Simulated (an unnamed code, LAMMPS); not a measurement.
**Glassy 55SiO2-25B2O3-10CaO-10K2O (mol %) (68 atoms): a short ab initio trajectory**

Wanted: a short trajectory of glassy 55SiO2-25B2O3-10CaO-10K2O (mol %) (68 atoms) with its pair distributions.

Calculated with the unnamed code; Kohn-Sham DFT, RPBE, PAW (set soft_2), plane waves.

### 1. Starting point

The cell holds 68 atoms: 11 Si, 10 B, 2 Ca, 4 K and 41 O. Its edges and angles: a = 9.548 Å, b = 9.548 Å, c = 9.548 Å, α = 90.0°, β = 90.0°, γ = 90.0°. 68 atoms (11 Si, 10 B, 2 Ca, 4 K, 41 O) placed at random at 2.27 g/cm³, melted at 3000 K for 20 ps at fixed volume with the Buckingham and Coulomb pair potential of Guillot and Sator (Geochim. Cosmochim. Acta 71, 1249 (2007)) with the boron terms of Wang et al. (J. Non-Cryst. Solids 498, 294 (2018)). Quenched from 3000 K to 300 K at 20 K/ps and fixed volume, held 10 ps at zero pressure, then minimised at fixed cell.

What the set-up can't give: The quench rate of 20 K/ps is orders of magnitude faster than experiment, which tends to freeze in extra defects. The starting topology of bonds comes from the classical model, and needn't be the one that DFT or experiment would give. Only the Γ point is sampled, in a cell whose shortest periodic width is 10 Å.

### 2. How the cell was made

A classical potential makes the cell.

This step: classical MD, Buckingham and Coulomb pair potential of Guillot and Sator (Geochim. Cosmochim. Acta 71, 1249 (2007)) with the boron terms of Wang et al. (J. Non-Cryst. Solids 498, 294 (2018)) (LAMMPS 22 Jul 2025 - Update 4).

Contents of in.lmp:

```
# melt-quench of Si11B10Ca2K4O41
units metal
atom_style charge
boundary p p p
region box block 0 9.8520 0 9.8520 0 9.8520
create_box 5 box
mass 1 28.0850   # Si
mass 2 10.8100   # B
mass 3 40.0780   # Ca
mass 4 39.0983   # K
mass 5 15.9990   # O
create_atoms 1 random 11 118493 NULL overlap 1.5 maxtry 2000
create_atoms 2 random 10 118500 NULL overlap 1.5 maxtry 2000
create_atoms 3 random 2 118507 NULL overlap 1.5 maxtry 2000
create_atoms 4 random 4 118514 NULL overlap 1.5 maxtry 2000
create_atoms 5 random 41 118521 NULL overlap 1.5 maxtry 2000
pair_style buck/coul/long 9.0
pair_coeff * * 0.0 1.0 0.0
pair_coeff 1 5 50306.10 0.161 46.2978   # Si-O
pair_coeff 2 5 206941.81 0.124 35.0018   # B-O
pair_coeff 3 5 155667.70 0.178 42.2597   # Ca-O
pair_coeff 4 5 2284.77 0.29 0   # K-O
pair_coeff 5 5 9022.79 0.265 85.0921   # O-O
pair_coeff 2 2 484.40 0.35 0.0   # B-B
pair_coeff 1 2 337.70 0.29 0.0   # Si-B
set type 1 charge 1.89
set type 2 charge 1.4175
set type 3 charge 0.945
set type 4 charge 0.4725
set type 5 charge -0.945
kspace_style pppm 1.0e-4
neigh_modify delay 0 every 1 check yes
thermo_style custom step time temp pe press density
thermo_modify norm yes
# [... 20 lines left out ...]
thermo 3333
fix md all npt temp 300 300 0.1 iso 0 0 1
run 10000 post no
unfix md
thermo 100
min_style cg
minimize 0 1e-3 2000 20000
write_dump all custom glass.dump id type xs ys zs modify sort id
```

Started as:

```
> lmp -in in.lmp -log none -nocite
```

Numbers of over 12 decimals in the logs are rounded to 6 here.

Output:

```text
LAMMPS (22 Jul 2025 - Update 4)
Created orthogonal box = (0 0 0) to (9.852 9.852 9.852)
Created 11 atoms
Created 10 atoms
Created 2 atoms
Created 4 atoms
Created 41 atoms
PPPM initialization ...
  G vector (1/distance) = 0.3242304
  grid = 8 8 8
  estimated relative force accuracy = 7.2850481e-05
   Step          Time           Temp          PotEng         Press         Density
         0   0              0              0.78256979     1073015        2.2740273
       100   0.1            0             -10.498622     -32504.353      2.2740273
       116   0.116          0             -10.55071      -23864.727      2.2740273
[... 40 lines left out ...]
    163317   163.317        278.16898     -10.725689     -6587.9973      2.5043574
    166000   166            305.11509     -10.722463      899.57314      2.4982114
   Step          Time           Temp          PotEng         Press         Density
    166000   166            305.11509     -10.722456      905.3326       2.4982114
    166075   166.075        305.11509     -10.767648     -1473.9178      2.4982114
Minimization stats:
  Stopping criterion = linesearch alpha is zero
  Energy initial, next-to-last, final =
     -10.7224562560786  -10.7676484399239  -10.7676484399239
  Force two-norm initial, final = 14.3659 0.087441051
  Iterations, force evaluations = 75 177
```

### 3. Single point at the start

The forces at the start show how far the geometry lies from a minimum of this functional.

Contents of input.yaml:

```yaml
crystal:
  lattice:
    - [9.54802, 0.0, 0.0]
    - [0.0, 9.54802, 0.0]
    - [0.0, 0.0, 9.54802]
  atoms:
    - { symbol: Si, position: [0.79153, 0.59396, 0.70947] }
    - { symbol: Si, position: [0.2825, 0.21007, 0.77908] }
    - { symbol: Si, position: [0.60386, 0.31329, 0.04891] }
    - { symbol: Si, position: [0.97468, 0.89087, 0.4636] }
    - { symbol: Si, position: [0.45878, 0.77489, 0.36368] }
    - { symbol: Si, position: [0.5595, 0.84994, 0.9404] }
    - { symbol: Si, position: [0.35778, 0.08319, 0.06592] }
    - { symbol: Si, position: [0.21933, 0.53273, 0.69661] }
    - { symbol: Si, position: [0.01857, 0.7692, 0.80177] }
    - { symbol: Si, position: [0.88806, 0.59574, 0.21782] }
    - { symbol: Si, position: [0.86048, 0.16804, 0.20144] }
    - { symbol: B, position: [0.20533, 0.93198, 0.26514] }
    - { symbol: B, position: [0.59177, 0.22148, 0.75887] }
    - { symbol: B, position: [0.06889, 0.02732, 0.70735] }
    - { symbol: B, position: [0.01596, 0.82004, 0.10246] }
    - { symbol: B, position: [0.00828, 0.57605, 0.49584] }
    - { symbol: B, position: [0.91658, 0.45163, 0.95068] }
    - { symbol: B, position: [0.72015, 0.92288, 0.31668] }
    - { symbol: B, position: [0.98604, 0.17705, 0.94224] }
    - { symbol: B, position: [0.58405, 0.60537, 0.15144] }
    - { symbol: B, position: [0.5013, 0.68583, 0.66923] }
    - { symbol: Ca, position: [0.72301, 0.94664, 0.67017] }
    - { symbol: Ca, position: [0.92912, 0.26097, 0.59519] }
    - { symbol: K, position: [0.42158, 0.11923, 0.45678] }
    - { symbol: K, position: [0.6112, 0.39332, 0.43184] }
    - { symbol: K, position: [0.20154, 0.34782, 0.28316] }
    - { symbol: K, position: [0.27226, 0.58853, 0.04542] }
    - { symbol: O, position: [0.15161, 0.85578, 0.14105] }
    - { symbol: O, position: [0.91051, 0.22814, 0.3505] }
    - { symbol: O, position: [0.86115, 0.75068, 0.73133] }
    - { symbol: O, position: [0.30618, 0.84529, 0.34058] }
    - { symbol: O, position: [0.77118, 0.02605, 0.22884] }
    - { symbol: O, position: [0.80419, 0.88154, 0.42903] }
    - { symbol: O, position: [0.75047, 0.28111, 0.13021] }
    - { symbol: O, position: [0.97433, 0.32159, 0.91653] }
    - { symbol: O, position: [0.52425, 0.79075, 0.78078] }
    - { symbol: O, position: [0.62731, 0.59388, 0.67024] }
    - { symbol: O, position: [0.68047, 0.96618, 0.91265] }
    - { symbol: O, position: [0.12241, 0.89012, 0.74388] }
    - { symbol: O, position: [0.48234, 0.20048, 0.09638] }
    - { symbol: O, position: [0.59083, 0.71836, 0.0466] }
    - { symbol: O, position: [0.97703, 0.13443, 0.08094] }
    - { symbol: O, position: [0.44934, 0.19023, 0.74098] }
    - { symbol: O, position: [0.97302, 0.53917, 0.35298] }
    - { symbol: O, position: [0.57965, 0.88673, 0.31389] }
    - { symbol: O, position: [0.17976, 0.12659, 0.67143] }
    - { symbol: O, position: [0.98341, 0.8034, 0.96284] }
    - { symbol: O, position: [0.54954, 0.47078, 0.08421] }
    - { symbol: O, position: [0.01969, 0.73026, 0.50488] }
    - { symbol: O, position: [0.96955, 0.00589, 0.59311] }
    - { symbol: O, position: [0.49312, 0.7513, 0.52991] }
    - { symbol: O, position: [0.82623, 0.51582, 0.85675] }
    - { symbol: O, position: [0.9266, 0.76196, 0.20173] }
    - { symbol: O, position: [0.37209, 0.60687, 0.69314] }
    - { symbol: O, position: [0.62836, 0.28891, 0.88232] }
    - { symbol: O, position: [0.68823, 0.19263, 0.65452] }
    - { symbol: O, position: [0.42752, 0.94076, 0.00411] }
    - { symbol: O, position: [0.26418, 0.1572, 0.94087] }
    - { symbol: O, position: [0.27483, 0.05865, 0.21225] }
    - { symbol: O, position: [0.47891, 0.63936, 0.26093] }
    - { symbol: O, position: [0.24401, 0.37606, 0.76341] }
    - { symbol: O, position: [0.10477, 0.62025, 0.79162] }
    - { symbol: O, position: [0.89272, 0.52465, 0.58896] }
    - { symbol: O, position: [0.9475, 0.51541, 0.07793] }
    - { symbol: O, position: [0.7196, 0.58842, 0.22234] }
    - { symbol: O, position: [0.13967, 0.51314, 0.54586] }
    - { symbol: O, position: [0.08376, 0.96051, 0.35377] }
    - { symbol: O, position: [0.99283, 0.08877, 0.82706] }
kpoints:
  mp_grid: { grid: [1, 1, 1] }
hamiltonian:
  xc: rpbe
scf:
  occupations: { method: fixed }
output:
  forces: true
```

Started as:

```
> dft run input.yaml --threads 4 --pin off --max-ram 8192MiB --backend cpu --events-out ev --progress --plain --runs-dir out
```

Output:

```text
Engine: dft, aarch64-unknown-linux-gnu
Pseudopotentials: kind: paw
Pseudopotential: Si, paw, valence charge 4, recommended cutoff 420 eV (normal), Si.paw
Pseudopotential: B, paw, valence charge 3, recommended cutoff 420 eV (normal), B.paw
Pseudopotential: Ca, paw, valence charge 10, recommended cutoff 420 eV (normal), Ca.paw
Pseudopotential: K, paw, valence charge 9, recommended cutoff 420 eV (normal), K.paw
Pseudopotential: O, paw, valence charge 6, recommended cutoff 420 eV (normal), O.paw
[... 5 lines on functional and potentials left out ...]
Crystal: 68 atoms, lattice volume = 870.442 Å³
Basis set: ecut = 420 eV, 17071 PW (Γ), exchange–correlation on 128×128×128 points (8 copies of the dense FFT grid, shifted against one another)
Bands: 256, of which v1, the nominal top of the filled ones, is band 188 counted from 1 (187 counted from 0)
Symmetry: 1 space group operations
Space group: P1 (ITA 1), of the structure as read, at distance tolerance 9.5e-5 Å
k-points: 1
[... 16 lines on functional and potentials left out ...]
Initial density: superposition of atomic densities (neutral atoms: chi_scale 0, normalization atom), corrected by the library's trained network
Initial wavefunctions: pseudopotential atomic-orbital guess
Functional: x = rpbe, c = pbe(β = 0.066725)
SCF iter   1: F=—  HF=-41812.879218 eV  |F-HF|=—  |Δ(HF+E_count)|=         —  Δρ=4.47e-3  dr2=1.98e-1  ethr=1.77e-3  ⟨swp⟩=9.0  Hψ=1037  notcnv=0  defer=65
preconditioner: auto → Resta (q_TF=auto, 2.372 Å⁻¹)  ε∞=3.1  [insulator: Δε(μ)=2.656 eV  Ē_g=16.618 eV  n_scr=178 (ndim 8)  ℏωp=24.0 eV  f_vac=0.130  ε∞_Penn≈3.1]
SCF iter   2: F=—  HF=-41812.855326 eV  |F-HF|=—  |Δ(HF+E_count)|=   2.39e-2  Δρ=2.37e-3  dr2=3.56e-2  ethr=5.28e-5  ⟨swp⟩=4.0  Hψ=414  notcnv=0  defer=66
SCF iter   3: F=—  HF=-41812.857446 eV  |F-HF|=—  |Δ(HF+E_count)|=   2.12e-3  Δρ=9.69e-4  dr2=1.06e-2  ethr=9.47e-6  ⟨swp⟩=4.0  Hψ=345  notcnv=0  defer=53
automatic band count: iteration 3 solves 243 bands in place of 256: the levels show a gap, and the empty bands left out lie too high to hold charge; the band table lists the bands solved (type scf.n_extra_bands for more)
SCF iter   4: F=—  HF=-41812.857697 eV  |F-HF|=—  |Δ(HF+E_count)|=   2.52e-4  Δρ=3.55e-4  dr2=1.14e-3  ethr=2.83e-6  ⟨swp⟩=4.0  Hψ=338  notcnv=0  defer=53
SCF iter   5: F=—  HF=-41812.857805 eV  |F-HF|=—  |Δ(HF+E_count)|=   1.08e-4  Δρ=1.48e-4  dr2=1.88e-4  ethr=3.03e-7  ⟨swp⟩=3.0  Hψ=338  notcnv=0  defer=53
SCF iter   6: F=—  HF=-41812.857911 eV  |F-HF|=—  |Δ(HF+E_count)|=   1.06e-4  Δρ=5.32e-5  dr2=2.31e-5  ethr=5.01e-8  ⟨swp⟩=2.0  Hψ=342  notcnv=0  defer=53
SCF iter   7: F=—  HF=-41812.860630 eV  |F-HF|=—  |Δ(HF+E_count)|=   2.72e-3  Δρ=2.52e-5  dr2=4.59e-6  ethr=6.15e-9  ⟨swp⟩=2.0  Hψ=431  notcnv=0  defer=53
SCF iter   8: F=—  HF=-41812.860633 eV  |F-HF|=—  |Δ(HF+E_count)|=   2.21e-6  Δρ=6.67e-6  dr2=3.56e-7  ethr=1.22e-9  ⟨swp⟩=2.0  Hψ=340  notcnv=0  defer=53
SCF iter   9: F=—  HF=-41812.860633 eV  |F-HF|=—  |Δ(HF+E_count)|=   5.23e-7  Δρ=4.67e-6  dr2=1.48e-7  ethr=2.66e-11  ⟨swp⟩=5.0  Hψ=843  notcnv=0
SCF iter  10: F=-41812.860633 eV  HF=-41812.860633 eV  |F-HF|=9.91e-9  |Δ(HF+E_count)|=   1.48e-8  Δρ=9.59e-7  dr2=7.14e-9  ethr=2.66e-11  ⟨swp⟩=4.0  Hψ=724  notcnv=0
SCF 1 converged in 10 iterations: F = -41812.860633 eV  dr2 = 7.14e-9
  greatest PAW one-centre occupation: 0.995 electrons in one spin orbital (limit 2), on the Ca atom at site 21 (counted from 0), in its partial waves of l = 0
SCF converged after 10 iterations
Free energy (F): -41812.860633 eV
Harris-Foulkes:  -41812.860633 eV  (|F-HF|=9.91e-9)
Internal energy: -41812.860633 eV  (E = F + TS)
E sigma→0 (E₀):  -41812.860633 eV
Fermi energy:    5.129898 eV
--- Per-component energies (eV) ---
  E_band       = -1902.499744
  E_kinetic    = 9853.618323
  E_local      = -25246.777612  (includes V_loc(G=0)·N_el)
  E_nonlocal   = 2470.848009
  E_hartree    = 9289.929541
  E_xc         = -4807.658579
  E_vxc        = -5788.769107  (∫ρ·V_xc dr)
  E_paw        = -17906.531724  (= ΣΔE_a)
  E_vpaw       = -1771.381900  (= ΣTr[D̂ρ^β])
  E_aug_tail   = 0.104055  (compensation charges beyond the density's cutoff)
  E_ewald      = -15464.866424
  E_core_change = -1.526221  (= ΣΔE_core)
  E_smearing   = -0.000000  (= −TS)
  E_closure    = -0.000000  (closes the sum)
  Σ components = -41812.860633   (vs F -41812.860633, Δ=0.00e0)
--- Forces (eV/Å), atoms counted from 1 ---
  atom   1  Si     0.04969777    -0.05527855     0.16780464
  atom   2  Si     0.65497099     0.22177333     0.98072873
  atom   3  Si    -0.08365454    -0.24201873    -0.37675866
  atom   4  Si     2.00082017    -1.70483235    -1.48234409
  atom   5  Si    -0.13494866    -0.18026141     0.36953313
  atom   6  Si     1.71772396     0.55760926     0.03365253
  atom   7  Si     1.64108336    -1.23103351    -1.08746354
  atom   8  Si     0.98339116     1.23571129    -0.76670841
  atom   9  Si     1.03247843     0.55726248     0.66867806
  atom  10  Si    -1.19000069     0.94035910    -0.25723427
  atom  11  Si    -0.55927326     0.12130076     1.23971102
  atom  12  B     -1.29746176    -1.91926600    -0.34101809
  atom  13  B      0.84327903     0.37348088     0.98956794
  atom  14  B      0.61698724    -1.49007215     1.68301137
[...]
atom  67  O     -0.02250243     0.92154912     0.62518673
  atom  68  O     -0.99538181     1.13806968     0.76954480
  max |Σ_I F_I| component: 2.41e-5 eV/Å
```

Run time: 8.8 s. Hardware: 4 threads of Arm Neoverse V1, shared host; peak memory 0.97 GiB; 22 s of CPU time.

Numbers from this run:

```yaml
free_energy: -41812.8606 eV
free_energy_per_atom: -614.8950 eV/atom
scf_cycles: 10
r_m_s_force_component: 0.7961 eV/Å
longest_force: 3.018 eV/Å
fermi_energy: 5.13 eV
```

The r.m.s. force component of 0.80 eV/Å sets the starting point.

Neighbours are counted within 2.08 Å (O-Si), 1.83 Å (O-B), 3.23 Å (O-K), 2.83 Å (O-Ca).

Length of the force by element and coordination:

| element | coordination | atoms | mean length of the force (eV/Å) | spread | least | most |
| --- | --- | --- | --- | --- | --- | --- |
| B | all | 10 | 1.55 | 0.653 | 0.560 | 2.38 |
| B | 3 | 5 | 1.10 | 0.431 | 0.560 | 1.64 |
| B | 4 | 5 | 1.99 | 0.521 | 1.01 | 2.38 |
| Ca | all | 2 | 1.21 | 0.675 | 0.539 | 1.89 |
| K | all | 4 | 0.948 | 0.119 | 0.795 | 1.09 |
| K | 4 | 2 | 0.983 | 0.109 | 0.874 | 1.09 |
| K | 5 | 2 | 0.914 | 0.119 | 0.795 | 1.03 |
| O | all | 41 | 1.19 | 0.420 | 0.322 | 1.83 |
| O | 2 | 19 | 0.978 | 0.398 | 0.322 | 1.81 |
| O | 3 | 17 | 1.34 | 0.326 | 0.790 | 1.83 |
| O | 4 | 5 | 1.45 | 0.407 | 0.648 | 1.79 |
| Si | all | 11 | 1.40 | 0.805 | 0.183 | 3.02 |

(Part 1 of 3 ends here.)

[Logs are printed without paths, hosts, clocks, repeated set-up lines and the standing remarks that a program may print on its own settings, such as how far it seeks lower states.]

[Hosts, paths, dates, database ids (printed as entryN), source tags and the programs' standing remarks are cut or masked in the printed files.]
